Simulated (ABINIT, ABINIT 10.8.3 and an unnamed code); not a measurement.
**Do two plane-wave codes agree on RbCl (Fm-3m)?**

Wanted: a cross-check of GW on RbCl (Fm-3m) between programs and kinds of potentials.

Main program and level: ABINIT 10.8.3 and the unnamed code; LDA and many-body steps on it, plane waves.

The database entry behind the starting cell differs from later determinations by our own check (about 0.5 % short), so it need not match the best structure at ambient conditions.

## Step 1: Starting point

The structure is cubic, space group Fm-3m (No. 225). Conventional cell: a = 6.548 Å, b = 6.548 Å, c = 6.548 Å, α = 90.00°, β = 90.00°, γ = 90.00°. Nearest to Rb lie 6 Cl at 3.27 Å. Nearest to Cl lie 6 Rb at 3.27 Å. Farther neighbours and most contacts between anions are not listed.

The cell and positions come from the Crystallography Open Database and are kept as given unless a step says otherwise.

## Step 2: Empty states on the mesh, 4×4×4 mesh, 338 bands

This step: ABINIT 10.8.3; DFT, LDA, plane waves, norm-conserving pseudopotentials.

The sums over transitions need many empty states on a uniform mesh; this step solves for them.

File run.abi:

```
acell 3*1.0 Angstrom
rprim 
  -0.000000000000 3.274000000000 3.274000000000
  3.274000000000 0.000000000000 3.274000000000
  3.274000000000 3.274000000000 -0.000000000000
ntypat 2
znucl 37 17
natom 2
typat 1 2
xred 
  0.000000000000 0.000000000000 0.000000000000
  0.500000000000 0.500000000000 0.500000000000
pp_dirpath "pseudos"
pseudos "Rb.upf, Cl.upf"
ecut 24
ngkpt 4 4 4
nshiftk 1
shiftk 0 0 0
kptopt 1
chksymbreak 0
irdden 1
istwfk *1
nband 338
prtvol 0
optdriver 6
gwr_task "HDIAGO"
paral_kgb 0
occopt 1
indata_prefix "in"
outdata_prefix "out"
tmpdata_prefix "tmp"
```

Run with:

```console
$ OMP_NUM_THREADS=1 mpirun -n 4 abinit run.abi > log
```

What it wrote:

```text
.Version 10.8.3 of ABINIT. v10.8.2 released Aug 2026.

 Symmetries : space group Fm -3 m (#225); Bravais cF (face-center cubic)
[... echo of the input left out ...]
== DATASET  1 ==================================================================
-   mpi_nproc: 4, omp_nthreads: 1 (-1 if OMP is not activated)

--- !DatasetInfo
iteration_state: {dtset: 1, }
dimensions: {natom: 2, nkpt: 8, mband: 338, nsppol: 1, nspinor: 1, nspden: 1, mpw: 2698, }
cutoff_energies: {ecut:  24.0, pawecutdg:  -1.0, }
[...]
Direct band gap semiconductor
 Fundamental gap:     4.595 (eV)
   VBM:    -1.612 (eV) at k: [ 0.0000E+00,  0.0000E+00,  0.0000E+00]
   CBM:     2.983 (eV) at k: [ 0.0000E+00,  0.0000E+00,  0.0000E+00]
 Direct gap:         4.595 (eV) at k: [ 0.0000E+00,  0.0000E+00,  0.0000E+00]

== END DATASET(S) ==============================================================
================================================================================

 -outvars: echo values of variables after computation  --------
           etotal      0.0000000000E+00
            nband         338
             nkpt           8
          spgroup         225
 [... the other variables as echoed above ...]

 Calculation completed.
```

The job ended after 27 s (4 MPI ranks of Arm Neoverse V2, shared host; peak memory 1.8 GiB).

Numbers from this step:

- gap: 4.595 eV
- k of the valence top: 0, 0, 0
- k of the conduction bottom: 0, 0, 0
- least direct gap: 4.595 eV
- k points computed: 8
- lowest point of the top converged band, above the valence top: 151.1280 eV

On this mesh the gap is 4.595 eV.

The density comes from a self-consistent run that is not shown.

## Step 3: Screening, 4×4×4 mesh, 139 bands, screening to 141.5 eV

The RPA dielectric matrix is built and inverted for each q.

This step: RPA screening on LDA, plane waves, norm-conserving pseudopotentials.

run.abi, as its differences from that of step 2:

```diff
@@ -20,10 +20,11 @@
 chksymbreak 0
-irdden 1
 istwfk *1
-nband 338
-prtvol 0
-optdriver 6
-gwr_task "HDIAGO"
-paral_kgb 0
 occopt 1
+irdwfk 1
+optdriver 3
+nband 139
+ecuteps 5.2
+inclvkb 2
+awtr 1
+symchi 1
 indata_prefix "in"
```

What it wrote:

```text
.Version 10.8.3 of ABINIT. v10.8.2 released Aug 2026.

 Symmetries : space group Fm -3 m (#225); Bravais cF (face-center cubic)
[... echo of the input left out ...]
== DATASET  1 ==================================================================
-   mpi_nproc: 4, omp_nthreads: 1 (-1 if OMP is not activated)

--- !DatasetInfo
iteration_state: {dtset: 1, }
dimensions: {natom: 2, nkpt: 8, mband: 139, nsppol: 1, nspinor: 1, nspden: 1, mpw: 2698, }
cutoff_energies: {ecut:  24.0, pawecutdg:  -1.0, }
electrons: {nelect:   1.60000000E+01, charge:   0.00000000E+00, occopt:   1.00000000E+00, tsmear:   1.00000000E-02, }

 SCREENING: Calculation of the susceptibility and dielectric matrices

 Based on a program developped by R.W. Godby, V. Olevano, G. Onida, and L. Reining.
 Incorporated in ABINIT by V. Olevano, G.-M. Rignanese, and M. Torrent.
.Using double precision arithmetic ; gwpc =  8

[... cell and pseudopotentials left out ...]
--------------------------------------------------------------------------------

 ==== K-mesh for the wavefunctions ====
 Number of points in the irreducible wedge :     8
[... list of points left out ...]
 Together with 48 symmetry operations and time-reversal symmetry
 yields    64 points in the full Brillouin Zone.

 ==== Q-mesh for the screening function ====
 Number of points in the irreducible wedge :     8
[... list of points left out ...]
 Together with 48 symmetry operations and time-reversal symmetry
 yields    64 points in the full Brillouin Zone.

 setmesh: FFT mesh size selected  =    30x   30x   30
          total number of points  =        27000

 vcoul_init : cutoff-mode = AUXILIARY_FUNCTION
 q-points for optical limit:   1
     1)      0.000010    0.000020    0.000030

- screening: taking advantage of time-reversal symmetry
- Maximum band index for partially occupied states nbvw = 8
- Remaining bands to be divided among processors   nbcw = 131
- Number of bands treated by each node ~32

 Number of electrons calculated from density =   16.0000; Expected =   16.0000
 average of density, n =  0.033780
 r_s =    1.9190
 omega_plasma =   17.7290 [eV]

 calculating chi0 at frequencies [eV] :
  1    0.000000E+00    0.000000E+00
  2    0.000000E+00    1.772900E+01

--------------------------------------------------------------------------------
  q-point number  1        q = ( 0.000000, 0.000000, 0.000000) [r.l.u.]
--------------------------------------------------------------------------------
[... chi0 elements left out ...]
 For q-point:  0.000010 0.000020 0.000030
  dielectric constant =   2.3102
  dielectric constant without local fields =   2.7363

  Average fulfillment of the sum rule on Im[epsilon] for q-point    1 :     82.02  [%]
[... wings left out ...]
  q-point number  2        q = ( 0.250000, 0.000000, 0.000000) [r.l.u.]
--------------------------------------------------------------------------------
[... chi0 elements left out ...]
  Average fulfillment of the sum rule on Im[epsilon] for q-point    2 :     88.22  [%]

 [... 6 further q-points ...]
```

Run time: 24 s. Hardware: 4 MPI ranks; peak memory 0.95 GiB; 96 s of CPU time.

This step gave:

```yaml
eps_infinity_with_local_fields_on_this_mesh_along_the_program_s_q_direction: 2.310
the_same_without_local_fields: 2.736
plasma_frequency: 17.73 eV
plane_waves_in_the_screening_matrix: 283
```

Local fields lower ε∞ by 16 %.

## Step 4: ABINIT, norm-conserving, Godby-Needs plasmon pole

The self-energy is evaluated for the states that the input lists, and the levels follow from it, in one-shot runs by the linearised quasiparticle equation.

This step: G0W0 on LDA, plane waves, norm-conserving pseudopotentials.

run.abi, as its differences from that of step 3:

```diff
@@ -23,8 +23,15 @@
 irdwfk 1
-optdriver 3
+optdriver 4
 nband 139
+gwcalctyp 0
+ecutsigx 24
+symsigma 1
+nkptgw 1
+kptgw 
+  0.0000000000 0.0000000000 0.0000000000
+bdgw 
+  6 12
 ecuteps 5.2
-inclvkb 2
-awtr 1
-symchi 1
+irdscr 1
+ppmodel 1
 indata_prefix "in"
```

What it wrote:

```text
.Version 10.8.3 of ABINIT. v10.8.2 released Aug 2026.

 Symmetries : space group Fm -3 m (#225); Bravais cF (face-center cubic)
[... echo of the input left out ...]
== DATASET  1 ==================================================================
-   mpi_nproc: 4, omp_nthreads: 1 (-1 if OMP is not activated)

--- !DatasetInfo
iteration_state: {dtset: 1, }
dimensions: {natom: 2, nkpt: 8, mband: 139, nsppol: 1, nspinor: 1, nspden: 1, mpw: 2698, }
cutoff_energies: {ecut:  24.0, pawecutdg:  -1.0, }
electrons: {nelect:   1.60000000E+01, charge:   0.00000000E+00, occopt:   1.00000000E+00, tsmear:   1.00000000E-02, }

 SIGMA: Calculation of the GW corrections

 Based on a program developped by R.W. Godby, V. Olevano, G. Onida, and L. Reining.
 Incorporated in ABINIT by V. Olevano, G.-M. Rignanese, and M. Torrent.
.Using double precision arithmetic ; gwpc =  8

[... cell and pseudopotentials left out ...]
--------------------------------------------------------------------------------

 ==== K-mesh for the wavefunctions ====
 Number of points in the irreducible wedge :     8
[... list of points left out ...]
 Together with 48 symmetry operations and time-reversal symmetry
 yields    64 points in the full Brillouin Zone.

 ==== Q-mesh for screening function ====
 Number of points in the irreducible wedge :     8
[... list of points left out ...]
 Together with 48 symmetry operations and time-reversal symmetry
 yields    64 points in the full Brillouin Zone.

 vcoul_init : cutoff-mode = AUXILIARY_FUNCTION
 q-points for optical limit:   1
     1)      0.000010    0.000020    0.000030
 setmesh: FFT mesh size selected  =    40x   40x   40
          total number of points  =        64000

 Number of electrons calculated from density =   16.0000; Expected =   16.0000
 average of density, n =  0.033780
 r_s =    1.9190
 omega_plasma =   17.7290 [eV]

 === KS Band Gaps ===
  >>>> For spin  1
   Minimum direct gap =   4.5949 [eV], located at k-point      :   0.0000  0.0000  0.0000
   Fundamental gap    =   4.5949 [eV], Top of valence bands at :   0.0000  0.0000  0.0000
                                       Bottom of conduction at :   0.0000  0.0000  0.0000
 SIGMA fundamental parameters:
 PLASMON POLE MODEL  1
 number of plane-waves for SigmaX                 2685
 number of plane-waves for SigmaC and W            283
 number of plane-waves for wavefunctions          2685
 number of bands                                   139
 number of independent spin polarizations            1
 number of spinorial components                      1
 number of k-points in IBZ                           8
 number of q-points in IBZ                           8
 number of symmetry operations                      48
 number of k-points in BZ                           64
 number of q-points in BZ                           64
 number of frequencies for dSigma/dE                 9
 frequency step for dSigma/dE [eV]                0.25
 number of omega for Sigma on real axis              0
 max omega for Sigma on real axis  [eV]           0.00
 zcut for avoiding poles [eV]                     0.10

 EPSILON^-1 parameters (SCR file):
 dimension of the eps^-1 matrix on file            283
 dimension of the eps^-1 matrix used               283
 number of plane-waves for wavefunctions          2685
 number of bands                                   139
 number of q-points in IBZ                           8
 number of frequencies                               2
 number of real frequencies                          1
 number of imag frequencies                          1

 matrix elements of self-energy operator (all in [eV])

 Perturbative Calculation

--- !SelfEnergy_ee
iteration_state: {dtset: 1, }
kpoint     : [   0.000,    0.000,    0.000, ]
spin       : 1
KS_gap     :    4.595
QP_gap     :    7.743
Delta_QP_KS:    3.148
data: !SigmaeeData |
     Band     E0 <VxcDFT>   SigX SigC(E0)      Z dSigC/dE  Sig(E)    E-E0       E
        6  -1.612 -13.898 -18.466   2.059   0.800  -0.250 -15.905  -2.008  -3.620
        7  -1.612 -13.898 -18.466   2.059   0.800  -0.250 -15.905  -2.008  -3.620
        8  -1.612 -13.898 -18.466   2.059   0.800  -0.250 -15.905  -2.008  -3.620
        9   2.983  -7.316  -3.142  -2.862   0.869  -0.150  -6.176   1.140   4.123
       10   6.105  -8.154  -3.404  -2.927   0.867  -0.154  -6.573   1.581   7.686
       11   6.105  -8.154  -3.404  -2.927   0.867  -0.154  -6.573   1.581   7.686
       12   6.105  -8.154  -3.404  -2.927   0.867  -0.154  -6.573   1.581   7.686

== END DATASET(S) ==============================================================
================================================================================

 -outvars: echo values of variables after computation  --------
           etotal      0.0000000000E+00
            nband         139
             nkpt           8
          spgroup         225
 [... the other variables as echoed above ...]

 Calculation completed.
```

Wall time 8.3 s (4 MPI ranks); peak memory 0.87 GiB; 33 s of CPU time.

This step gave:

```
G0W0 gap on the points computed              : 7.743 eV
starting gap on the mesh                     : 4.595 eV
k of the valence top                         : 0, 0, 0
k of the conduction bottom                   : 0, 0, 0
Z at the valence top                         : 0.8
Z at the conduction bottom                   : 0.869
least direct G0W0 gap on the computed points : 7.743 eV
```

The gap on the mesh goes from 4.59 eV to 7.74 eV, a correction of +3.15 eV.

## Step 5: Screening, 4×4×4 mesh, 139 bands, screening to 141.5 eV

This step: RPA screening on LDA, plane waves, norm-conserving pseudopotentials.

run.abi, as its differences from that of step 4:

```diff
@@ -23,15 +23,14 @@
 irdwfk 1
-optdriver 4
+optdriver 3
 nband 139
-gwcalctyp 0
-ecutsigx 24
-symsigma 1
-nkptgw 1
-kptgw 
-  0.0000000000 0.0000000000 0.0000000000
-bdgw 
-  6 12
 ecuteps 5.2
-irdscr 1
-ppmodel 1
+inclvkb 2
+awtr 1
+symchi 1
+gwcalctyp 2
+nfreqre 16
+freqremax 40 eV
+nfreqim 8
+spmeth 1
+nomegasf 120
 indata_prefix "in"
```

What it wrote:

```text
.Version 10.8.3 of ABINIT. v10.8.2 released Aug 2026.

 Symmetries : space group Fm -3 m (#225); Bravais cF (face-center cubic)
[... echo of the input left out ...]
== DATASET  1 ==================================================================
-   mpi_nproc: 4, omp_nthreads: 1 (-1 if OMP is not activated)

--- !DatasetInfo
iteration_state: {dtset: 1, }
dimensions: {natom: 2, nkpt: 8, mband: 139, nsppol: 1, nspinor: 1, nspden: 1, mpw: 2698, }
cutoff_energies: {ecut:  24.0, pawecutdg:  -1.0, }
electrons: {nelect:   1.60000000E+01, charge:   0.00000000E+00, occopt:   1.00000000E+00, tsmear:   1.00000000E-02, }

 SCREENING: Calculation of the susceptibility and dielectric matrices

 Based on a program developped by R.W. Godby, V. Olevano, G. Onida, and L. Reining.
 Incorporated in ABINIT by V. Olevano, G.-M. Rignanese, and M. Torrent.
.Using double precision arithmetic ; gwpc =  8

[... cell and pseudopotentials left out ...]
--------------------------------------------------------------------------------

 ==== K-mesh for the wavefunctions ====
 Number of points in the irreducible wedge :     8
[... list of points left out ...]
 Together with 48 symmetry operations and time-reversal symmetry
 yields    64 points in the full Brillouin Zone.

 ==== Q-mesh for the screening function ====
 Number of points in the irreducible wedge :     8
[... list of points left out ...]
 Together with 48 symmetry operations and time-reversal symmetry
 yields    64 points in the full Brillouin Zone.

 setmesh: FFT mesh size selected  =    30x   30x   30
          total number of points  =        27000

 vcoul_init : cutoff-mode = AUXILIARY_FUNCTION
 q-points for optical limit:   1
     1)      0.000010    0.000020    0.000030

- screening: taking advantage of time-reversal symmetry
- Maximum band index for partially occupied states nbvw = 8
- Remaining bands to be divided among processors   nbcw = 131
- Number of bands treated by each node ~32

 Number of electrons calculated from density =   16.0000; Expected =   16.0000
 average of density, n =  0.033780
 r_s =    1.9190
 omega_plasma =   17.7290 [eV]

 calculating chi0 at frequencies [eV] :
  1    0.000000E+00    0.000000E+00
  2    2.666667E+00    0.000000E+00
  3    5.333333E+00    0.000000E+00
[...]
23    0.000000E+00    4.515268E+01
 24    0.000000E+00    6.357547E+01

--------------------------------------------------------------------------------
  q-point number  1        q = ( 0.000000, 0.000000, 0.000000) [r.l.u.]
--------------------------------------------------------------------------------
[... chi0 elements left out ...]
  [... further frequencies ...]

 No. of calculated frequencies >  15, stop printing
 For q-point:  0.000010 0.000020 0.000030
  dielectric constant =   2.3175
  dielectric constant without local fields =   2.7454

  Average fulfillment of the sum rule on Im[epsilon] for q-point    1 :     82.02  [%]
[... wings left out ...]
  q-point number  2        q = ( 0.250000, 0.000000, 0.000000) [r.l.u.]
--------------------------------------------------------------------------------
[... chi0 elements left out ...]
  [... further frequencies ...]

 No. of calculated frequencies >  15, stop printing
  Average fulfillment of the sum rule on Im[epsilon] for q-point    2 :     88.22  [%]

 [... 6 further q-points ...]
```

The job ended after 51 s (4 MPI ranks; peak memory 1.3 GiB; 3.4 min of CPU time).

Numbers from this step:

```
ε∞ with local fields, on this mesh, along the program's q direction : 2.317
the same without local fields                                       : 2.745
plasma frequency                                                    : 17.73 eV
plane waves in the screening matrix                                 : 283
```

[end of part 1 of 2]

[Paths, hosts, dates, memory and timing lines, banners, echoed tables and standing remarks are left out of the program output.]

[Logs are printed without paths, hosts, clocks, repeated set-up lines and the standing remarks that a program may print on its own settings, such as how far it seeks lower states.]

[Runs of the session that timed out or met a known fault of the program may be left out.]

[Hosts, paths, dates, database ids (printed as entryN), source tags and the programs' standing remarks are cut or masked in the printed files.]

[G0W0 gaps are taken among the corrected bands and points alone; a level outside them can change the order at an edge.]

[Where the unnamed code stands beside ABINIT at settings called matched, ABINIT's density can come from a denser mesh and the files from another edition; pairs whose starting gaps differed by over 0.03 eV were left out, so agreement reads better than it is.]
